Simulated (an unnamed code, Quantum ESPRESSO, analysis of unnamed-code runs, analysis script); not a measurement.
Entries from a set of simulations; values are calculated unless marked as measured.

## Na2CrO4 (Cmcm):V_O (site 2), transition levels from a 56-atom cell (Quantum ESPRESSO)

The cell holds 55 atoms: 16 Na, 8 Cr and 31 O. Cell: a = 11.628 Å, b = 9.203 Å, c = 10.917 Å, α = 70.0°, β = 48.1°, γ = 61.9°. It derives from Na2CrO4 (space group Cmcm). Nearest the centre at fractional (0.656, 0.406, 0.593): Cr19 at 1.88 Å, Na6 at 2.38 Å, O34 at 2.43 Å, Na12 at 2.44 Å, O50 at 2.65 Å, O43 at 2.79 Å, O38 at 2.89 Å, O37 at 2.92 Å. The cell carries charge −1.

| Property | Result |
| --- | --- |
| method | Quantum ESPRESSO plane-wave DFT, PBEsol, GBRV 1.5 PBEsol potentials; relaxation of all atoms of a defect supercell at fixed charge in a uniform background (and 2 further levels or steps) |
| program | Quantum ESPRESSO 7.5 and analysis script |
| settings of one run | k points one point (1/4, 1/4, 1/4), cutoff 544.228 eV, 226 bands, valence Na: 9.0, Cr: 14.0, O: 6.0 e, potential kinds Na: us, Cr: us, O: us, pp set GBRV 1.5 PBEsol, ecut scale 0.9, twin task dl-7bae07b0242c497f, cell from the host's, relaxed in a run of its own |
| cost | 4 runs, 1.8 h in all on 2 MPI ranks of Arm Neoverse V2, shared host (the runs of this entry) |
| notes | The cell carries charge −1 in a uniform background. The program’s warnings: SCF correction compared to forces is large, negative rho and the system is metallic, specify occupations. Of the steps between neighbouring charges, (0/−1) (2.95 eV) lies outside the gap. Where such a step puts a carrier into a host band, it costs more at these k-points than at the band edge (no band-filling term is applied), and its value means little; where the carrier stays bound, the too small gap or a large relaxation puts the step outside. Runs at charge +1 and +2 gave no result, so steps to that charge are missing. Keep in mind: one k-point off the zone centre stands for the whole zone; PBEsol makes the gap too small and tends to spread out bound carriers. |
| gap of the host | 2.80 eV |
| formation energy at charge 0, Fermi level at the valence top, the exchanged atoms from their elements | 3.97 eV |

With Quantum ESPRESSO, V_O (site 2) has no stable level inside the gap between charges −1 and 0 (the lowest state changes at (0/−1) 2.95 eV), in a gap of 2.80 eV. The largest correction, 0.178 eV at charge −1, is 0.222 eV from the point charge and -0.044 eV from the shift.

[Hosts, paths, dates, database ids (printed as entryN), source tags and the programs' standing remarks are cut or masked in the printed files.]
